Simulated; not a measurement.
# Bands by layer and vacuum level of bilayer VClO, part 3 of 4

How far below the vacuum do the levels of bilayer VClO lie, and where along the normal do they sit?

DFT, PBEsol+U, plane-wave PAW, default files, scalar-relativistic.

So far, gap on the k-mesh (eV): step 3 (relaxation) 1.42.

### 4. Layer-resolved bands, DOS and potential

The main run: bands along the zone's path, each state's share in the top and middle regions, the DOS and the planar potential.

Input file input.yaml:

```yaml
crystal:
  lattice:
    - [3.2976042475, 0.0, 0.0]
    - [0.0, 3.7479997306, 0.0]
    - [0.0, 0.0, 28.097378]
  atoms:
    - { symbol: Cl, position: [0.5, 0.5, 0.7303349452] }
    - { symbol: V, position: [0.0, 0.5, 0.6698473925], spin: 2.0 }
    - { symbol: O, position: [0.0, 0.0, 0.6491867758] }
    - { symbol: O, position: [0.5, 0.5, 0.6246444612] }
    - { symbol: V, position: [0.5, 0.0, 0.6039957675], spin: 2.0 }
    - { symbol: Cl, position: [0.0, 0.0, 0.543820445] }
    - { symbol: Cl, position: [0.5, 0.5, 0.456179555] }
    - { symbol: V, position: [0.0, 0.5, 0.3960042325], spin: 2.0 }
    - { symbol: O, position: [0.0, 0.0, 0.3753555388] }
    - { symbol: O, position: [0.5, 0.5, 0.3508132242] }
    - { symbol: V, position: [0.5, 0.0, 0.3301526075], spin: 2.0 }
    - { symbol: Cl, position: [0.0, 0.0, 0.2696650548] }
magnetization:
  spin_polarized: true
kpoints:
  mp_grid: { grid: [8, 8, 1] }
scf:
  occupations: { method: fermi_dirac, width: 0.02 }
  n_extra_bands: 12
hamiltonian:
  xc: pbesol
  pseudopotentials: { kind: paw }
  hubbard:
    projectors: ortho-atomic
    sites: [{ species: V, l: d, u_eff: 3.25 }]
output:
  forces: true
  write_potential: true
  volumetric_format: []
  dos:
    projected: true
    de: 0.05
    e_range: [-30, 12]
    method: { smearing: { sigma: 0.12, scheme: gaussian } }
  eigenstates:
    kpoints:
      - [0.5, 0.0, 0.0]
      - [0.45, 0.0, 0.0]
      - [0.4, 0.0, 0.0]
      - [0.35, 0.0, 0.0]
      - [0.3, 0.0, 0.0]
      - [0.25, 0.0, 0.0]
      # [... 28 more points ...]
      - [0.5, 0.125, 0.0]
      - [0.5, 0.0625, 0.0]
    e_range: [-8.0, 6.0]
    unfold:
      supercell_matrix: [[1, 0, 0], [0, 1, 0], [0, 0, 1]]
      layers:
        axis: 3
        edges: [0.127303, 0.363085, 0.406579, 0.593421, 0.636914, 0.872696]
```

On the command line:

```
$ dft run input.yaml --threads 4 --pin off --max-ram 14336MiB --backend cpu --events-out ev --progress --plain --runs-dir out
```

Numbers of over 12 decimals in the logs are rounded to 6 here.

The log of the run:

```text
[...]
Crystal: 12 atoms, lattice volume = 347.267 Å³
Basis set: ecut = 420 eV, 6863 PW (Γ), exchange–correlation on 48×54×384 points (8 copies of the dense FFT grid, shifted against one another)
Bands: 64, of which v1, the nominal top of the filled ones, is band 52 counted from 1 (51 counted from 0)
Symmetry: 8 space group operations
[...]
k-points: 25 of 64
[...]
Starting moments: Σ|m| = 8 μB on 4 of 12 sites
[...]
SCF iter   1: F=—  HF=-18033.242191 eV  |F-HF|=—  |Δ(HF+E_count)|=         —  Δρ=4.70e-2 (↑4.70e-2 ↓4.46e-2)  dr2=2.95e1  dr2_m=6.33e-1  M=8.000 μB ∫|m|=8.751 μB  β_m=0.30  ethr=3.10e-3  ⟨swp⟩=7.3  Hψ=13192  notcnv=0
[...]
SCF iter  22: F=-18031.063025 eV  HF=-18031.063025 eV  |F-HF|=9.39e-9  |Δ(HF+E_count)|=   1.40e-7  Δρ=7.77e-7 (↑7.77e-7 ↓4.63e-7)  dr2=1.06e-8  dr2_m=4.64e-10  M=8.000 μB ∫|m|=8.398 μB  ethr=4.87e-11  ⟨swp⟩=7.0  Hψ=21277  notcnv=0
SCF 1 converged in 22 iterations: F = -18031.063025 eV  dr2 = 1.06e-8
[...]
Symmetry: 4 space group operations
k-points: 25 of 64 (time reversal used)
[...]
SCF iter   4: F=-18031.063025 eV  HF=-18031.063025 eV  |F-HF|=5.10e-9  |Δ(HF+E_count)|=   1.32e-7  Δρ=6.26e-7 (↑6.26e-7 ↓4.80e-7)  dr2=6.01e-9  dr2_m=9.07e-11  M=8.000 μB ∫|m|=8.398 μB  ethr=9.62e-11  ⟨swp⟩=1.0  Hψ=6600  notcnv=0
[...]
NSCF: frozen V_eff on 36 k-points
SCF converged after 22 iterations
an eigenvalue changed by more than its tolerance at an iteration that met the thresholds in force, so the SCF went on 2 times, its first undamped step at iteration 20: the last check found none over its tolerance
Magnetization: 8.0000 μB (56.0000 up, 48.0000 down)
Absolute magnetization: 8.3978 μB (∫|ρ↑−ρ↓|, with the PAW one-centre terms)
[...]
Per-site moments (μB) at R_I (Å): [(-0.011866, 0.976762), (1.529514, 0.809264), (-0.018214, 0.809264), (-0.018538, 0.809223), (1.528825, 0.809223), (-0.012052, 0.974168), (-0.012052, 0.974168), (1.528825, 0.809223), (-0.018538, 0.809223), (-0.018214, 0.809264), (1.529514, 0.809264), (-0.011866, 0.976762)]
Free energy (F): -18031.063025 eV
[...]
Internal energy: -18031.063025 eV  (E = F + TS)
E sigma→0 (E₀):  -18031.063025 eV
Fermi energy:    1.509596 eV
[...]
--- Forces (eV/Å), atoms counted from 1 ---
  atom   1  Cl     0.00000000     0.00000000     0.06114696
  atom   2  V      0.00000000     0.00000000     0.05265584
  atom   3  O      0.00000000     0.00000000     0.01099590
  atom   4  O      0.00000000     0.00000000     0.00158441
  atom   5  V      0.00000000     0.00000000     0.02720632
  atom   6  Cl     0.00000000     0.00000000    -0.00213345
  atom   7  Cl     0.00000000     0.00000000     0.00213345
  atom   8  V      0.00000000     0.00000000    -0.02720632
  atom   9  O      0.00000000     0.00000000    -0.00158441
  atom  10  O      0.00000000     0.00000000    -0.01099590
  atom  11  V      0.00000000     0.00000000    -0.05265584
  atom  12  Cl     0.00000000     0.00000000    -0.06114696
  max |Σ_I F_I| component: 2.08e-17 eV/Å
--- Band table (eV; the first three rows and the last of 50) ---
  k-point 0 ↑: bands = [... 48 lower, -0.8641, -0.8311, -0.8288, -0.7502, -0.4064, -0.4063, 0.1821, 0.1830, ... 8 higher]
  k-point 1 ↑: bands = [... 48 lower, -0.8668, -0.8278, -0.3846, -0.3484, -0.2778, -0.2752, 0.2187, 0.2273, ... 8 higher]
  k-point 2 ↑: bands = [... 48 lower, -0.8502, -0.8410, 0.0212, 0.0264, 0.1632, 0.1716, 0.1829, 0.1997, ... 8 higher]
  k-point 24 ↓: bands = [... 48 lower, 3.4352, 3.4352, 3.4458, 3.4458, 4.9560, 4.9560, 4.9693, 4.9693, ... 8 higher]
Occupation matrices written to <dir>
```

Wall time 4.4 min (4 threads of Arm Neoverse V1, shared host); peak memory 3.4 GiB.

Numbers from this step:

```
free energy                                    : -18031.0630 eV
Fermi energy                                   : 1.510 eV
magnetization                                  : 8 μB
zero of energy                                 : valence-band maximum
share of occupied states in no projected shell : 0.0059 of the occupied states in the window
```

A(k,E), total, spin up over k along the path and E. Zero: valence-band maximum.

Ten even steps from '_' (0.2 eV⁻¹) to '@' (15.2 eV⁻¹), each cell a mean:
```
--------==++++++++++++--______________________________________________::--
========--::::........::--::..........________________________________--==
__________________________::------------======--::..____________..--==..__
______________________________________________..::--============--..______
__________________________________________________________________________
__________________________________________________________________________
__________..______________________..........::::--==========--..__________
******++--::::::::........::--======------------::..........::==++++++****
------==++++====::......--++==--::..__..--==========================------
__________..::----======--........--====::________________________________
______........::--****++--------::......__________________________________
======++++++++++####@@@@@@####****####**==----::....::::::::======++++====
========----==++##++----==++==--::::::::++----++####++====------++++++++==
++==--::::::==++----====------::::::::::--**++::..::--======****======++++
__..::::..==++::....____::----::::::::::::::--==::--==++++==..____________
____..--**==________________::==..______..::==++%%****++====::____________
--==++++------::................====--====::..::==++========****++==------
**++++--::..::::------------==++******++----==--..____........::==++******
====::::::::::..........::::::....::====**--________________________..====
__....::::::::::::::::....______..::____..--==..__________________==--..__
______________..........::::::..______________----..__________::==..______
__________________________________________________--====--====::__________
```
Columns: k along the path (Å⁻¹) from 0 to 3.58; rows upwards: E (eV) from -7 to 2.96.

A(k,E), total, spin dn over k along the path and E. Zero: valence-band maximum.

Ten even steps from '_' (0.1 eV⁻¹) to '@' (13.0 eV⁻¹), each cell a mean:
```
____________________________..------==------====++==================..____
____________________________________________________............__________
__________________________________________________________________________
__________________________________________________________________________
__________________________________________________________________________
__________________________________________________________________________
__________________________________________________________________________
__________________________________________________________________________
__________________________________________________________________________
........__________........____________________________________________....
============++++******++++++++********==--::..________________..::==++====
....--==++****##%%@@@@@@%%**++++++++++**##====++++==========++++++==--....
##**==::::--++**++++++++++++==--::......::****++****##********##**++**####
========++==++==--::::--==++**++----------==**++::::--==++**++----------==
__..========::..__________..::==++++========++**@@%%%%%%%%++..____________
++--::====--::................--++==++====----==++####++++**%%##==--====++
**####++------============++********++++++++==::..____....::::==######****
**++==++====--::::::::--::::..__..::++++==::..__________________..--******
______......----------::..____..::::......--++==::____________::++--..____
________________________..::::::______________..--======--====--__________
______________________________________________________......______________
__________________________________________________________________________
```
Columns: k along the path (Å⁻¹) from 0 to 3.58; rows upwards: E (eV) from -7 to 2.96.

A(k,E), top over k along the path and E. Zero: valence-band maximum.

Ten even steps from '0' (0.07 eV⁻¹) to '9' (7.39 eV⁻¹), each cell a mean:
```
1112233222210001111111222221111222011
2222111100012100000000000000000000022
0000000000000111112222221000000001200
0000000000000000000000001122222210000
0000000000000000000000000000000000000
0000000000000000000000000000000000000
0000000000000000000000111222221000000
3332111111001112221121111000001222333
1112232210111221100012222222222222211
1110001222232100112210000000000000011
2222333345643344333211000000000012222
2334555678999765566654333233334444332
5443234665444553221245567765544554555
4433335533333343333335541123455443444
0133343110001222333332355556641000000
2114531100000123322222346665455422222
5664233322222333454443222222224555555
5543322222233223345432220000000124555
2211122222211111122333221000000121122
0001111111111111110001211221112102100
0000000000001111000000012000000120000
0000000000000000000000000122222100000
```
Columns: k along the path (Å⁻¹) from 0 to 3.58; rows upwards: E (eV) from -7 to 2.96.

A(k,E), middle over k along the path and E. Zero: valence-band maximum.

Ten even steps from '0' (0.0 eV⁻¹) to '9' (8.0 eV⁻¹), each cell a mean:
```
0001111111110000111111111111111111000
1111100000001000000000000000000000011
0000000000000011111111110000000001100
0000000000000000000000000111111110000
0000000000000000000000000000000000000
0000000000000000000000000000000000000
0000000000000000000000000000000000000
2221100000000000000000000000000111222
1111221100000100000011111111111111111
1111011112221100011110000000000000001
3344334456765566555422100000000013443
3345676789999987888975555444445554333
3333223565444443221255456776654544333
5432224533334454333337752234556655555
0121244211001123444433455333331000000
0013541000000001111111236764443211100
3455421111111112222222212334444554433
4432111111111111111111110001111223444
1100000000000000011111000000000000011
0000000000000000000000000000000000000
0000000000000000000000000000000000000
0000000000000000000000000000000000000
```
Columns: k along the path (Å⁻¹) from 0 to 3.58; rows upwards: E (eV) from -7 to 2.96.

Peaks of A(k,E) at the labelled points: for each region the eleven nearest the zero at most, each over 6 % of that point's highest, and the highest may be left out; weight and spread sum the levels within three half widths or 0.3 eV, so near peaks share levels. Peaks of the spectral function, the first 40 of 103 rows:

```csv
point,weight on,E (eV),A (1/eV),weight near the peak,rms spread of levels (eV)
X,total,-3.16,17.49,8,0.098
X,total,-2.98,20.66,14,0.173
X,total,-2.84,20.77,12,0.137
X,total,-2.2,13.9,4,0.024
X,total,-1.64,12.1,4,0.039
X,total,-0.66,14.79,8,0.123
X,total,-0.44,14.7,8,0.123
X,total,2.32,13.28,4,0.004
X,top,-3.16,4.616,2.16,0.099
X,top,-2.96,5.554,3.588,0.168
X,top,-2.86,5.21,2.957,0.133
X,top,-2.18,3.512,0.999,0.019
X,top,-1.6,3.419,1.001,0.01
X,top,-0.68,3.675,2.004,0.129
X,top,-0.42,3.679,2.004,0.129
X,top,2.32,3.312,1,0.001
X,middle,-3.18,6.055,2.896,0.096
X,middle,-3,5.973,3.288,0.129
X,middle,-2.64,2.94,0.983,0.091
X,middle,-2.22,4.331,1.208,0.006
X,middle,-1.68,6.381,1.929,0.002
X,middle,-0.66,2.409,1.543,0.112
X,middle,-0.44,3.475,1.543,0.112
X,middle,2.32,2.364,0.717,0.001
Γ,total,-3.18,12.3,6,0.153
Γ,total,-2.84,15.33,6,0.12
Γ,total,-2.26,29.23,19,0.161
Γ,total,-2.04,31.1,16,0.132
Γ,total,-1.62,19.47,7,0.097
Γ,total,-1.22,8.726,2,0
Γ,total,-0.62,7.111,2,0
Γ,total,2.56,7.514,2,0.022
Γ,total,2.94,13.62,4,0.032
Γ,top,-3.16,2.821,1.383,0.149
Γ,top,-2.82,4.361,1.502,0.062
Γ,top,-2.24,7.278,5.164,0.154
Γ,top,-2.06,9.6,4.482,0.115
Γ,top,-1.62,4.842,1.518,0.051
Γ,top,-1.22,2.176,0.5,0
Γ,top,-0.62,1.788,0.503,0
```

The DOS has structure finer than the step of the table below, so its rows give means over 1 eV, whole bins alone (the curve runs from -20.7 to 2.68 eV). Peaks (eV: height): total -17.7: 11.2, -14.5: 15.3, -4.4: 13.9, -2.3: 19.6; Cl 3p -2.9: 9.57, -2.3: 12.1; O 2p -5.6: 5.61, -4.4: 6.30, -2.5: 6.27, -0.3: 1.65; V 3d -4.4: 2.67, -2.9: 2.19, -0.8: 6.39, 2.0: 4.08; V 4s -18.5: 0.642, -14.6: 0.742, -5.6: 0.290, -4.5: 0.260.

* holds the states left over by the projection beside any projected weight of its own. The DOS by E, zero at the valence-band maximum; means over each step; 7 of 8 lines; values in states/eV/cell:

```csv
E (eV),total,Cl 3p,O 2p,V 3d,V 4s,V 4p*,Cl 3s
-20,0,0,0,0,0,0,0
-19,1.05,0.00148,0.00431,0.0200,0.237,0.0108,0.00124
-18,6.41,0.00604,0.0271,0.378,0.355,0.0751,0.00428
-17,0.539,2.1e-4,0.00113,0.0509,0.00181,0.00316,1.3e-4
-16,0,0,0,0,0,0,0
-15,4.43,0.0220,0.00732,0.0802,0.244,0.0114,4.02
-14,3.57,0.0196,0.00488,0.104,0.0695,0.00894,3.35
-13,0,0,0,0,0,0,0
-12,0,0,0,0,0,0,0
-11,0,0,0,0,0,0,0
-10,0,0,0,0,0,0,0
-9,0,0,0,0,0,0,0
-8,0,0,0,0,0,0,0
-7,0.518,0.0200,0.320,0.141,0.0304,0.00501,8.1e-4
-6,4.64,0.245,3.11,0.995,0.192,0.0651,0.0217
-5,8.56,1.78,4.71,1.69,0.183,0.123,0.0363
-4,10.3,3.85,4.21,1.85,0.169,0.118,0.0473
-3,13.0,7.39,3.63,1.61,0.130,0.143,0.0747
-2,11.2,7.16,2.68,1.23,0.0296,0.106,0.0250
-1,4.84,0.786,0.653,3.33,0.0251,0.0337,0.00567
0,2.91,0.450,0.609,1.79,0.0266,0.0268,0.00263
1,0.370,0.00591,0.0105,0.344,6.6e-4,0.00588,2.7e-4
2,3.34,0.149,0.159,2.91,0.0200,0.0533,0.00116
```

Simulated valence spectra by photon energy, shown to 13 eV, since a deeper line would dwarf them at some energies; the 100 % can be that line's tail at the edge; this run's widths, added to any smearing of the DOS itself: Gaussian 0.3 eV, Lorentzian 0.2 eV plus 0.03 an eV of depth. The intensity by binding energy, zero at the valence-band maximum; values in % of the maximum within 13 eV:

```csv
binding energy (eV),21.2 eV,150 eV,900 eV,1486.7 eV,8047.8 eV
-1.0,1.43,2.07,1.43,1.36,1.63
-0.5,2.69,4.21,2.58,2.35,2.40
0.0,14.2,25.4,12.7,10.7,8.09
0.5,36.4,66.6,33.6,28.2,20.0
1.0,27.9,51.5,26.8,22.7,16.3
1.5,23.2,29.6,24.0,23.1,21.8
2.0,69.0,68.6,72.4,72.8,72.4
2.5,98.6,98.9,97.9,97.8,98.9
3.0,79.0,82.0,80.6,80.9,87.8
3.5,59.0,63.3,55.8,55.2,59.9
4.0,59.1,66.0,50.6,48.9,52.2
4.5,66.9,75.4,53.2,50.7,54.2
5.0,48.2,55.8,33.2,30.7,34.1
5.5,34.8,40.7,20.7,18.5,22.3
6.0,25.3,30.3,14.9,13.3,17.7
6.5,12.5,15.5,7.86,7.14,10.3
7.0,5.27,6.61,3.68,3.49,5.73
7.5,2.12,2.67,1.89,1.96,4.01
8.0,1.30,1.69,1.44,1.60,3.83
8.5,0.925,1.27,1.27,1.49,4.04
9.0,0.707,1.05,1.21,1.49,4.48
9.5,0.563,0.920,1.23,1.58,5.15
10.0,0.462,0.855,1.33,1.76,6.11
10.5,0.387,0.838,1.50,2.05,7.48
11.0,0.329,0.869,1.77,2.49,9.50
11.5,-,0.962,2.22,3.19,12.6
12.0,-,1.15,2.96,4.34,17.7
12.5,-,1.52,4.32,6.45,27.0
```

(Continued in part 4 of 4.)

[Logs are printed without paths, hosts, clocks, repeated set-up lines and the standing remarks that a program may print on its own settings, such as how far it seeks lower states.]

[Hosts, paths, dates, database ids (printed as entryN), source tags and the programs' standing remarks are cut or masked in the printed files.]

[Maps of the electrostatic potential energy from the program leave out the sawtooth potential of an applied field or a dipole correction, so their vacuum need not be flat; work functions include it.]
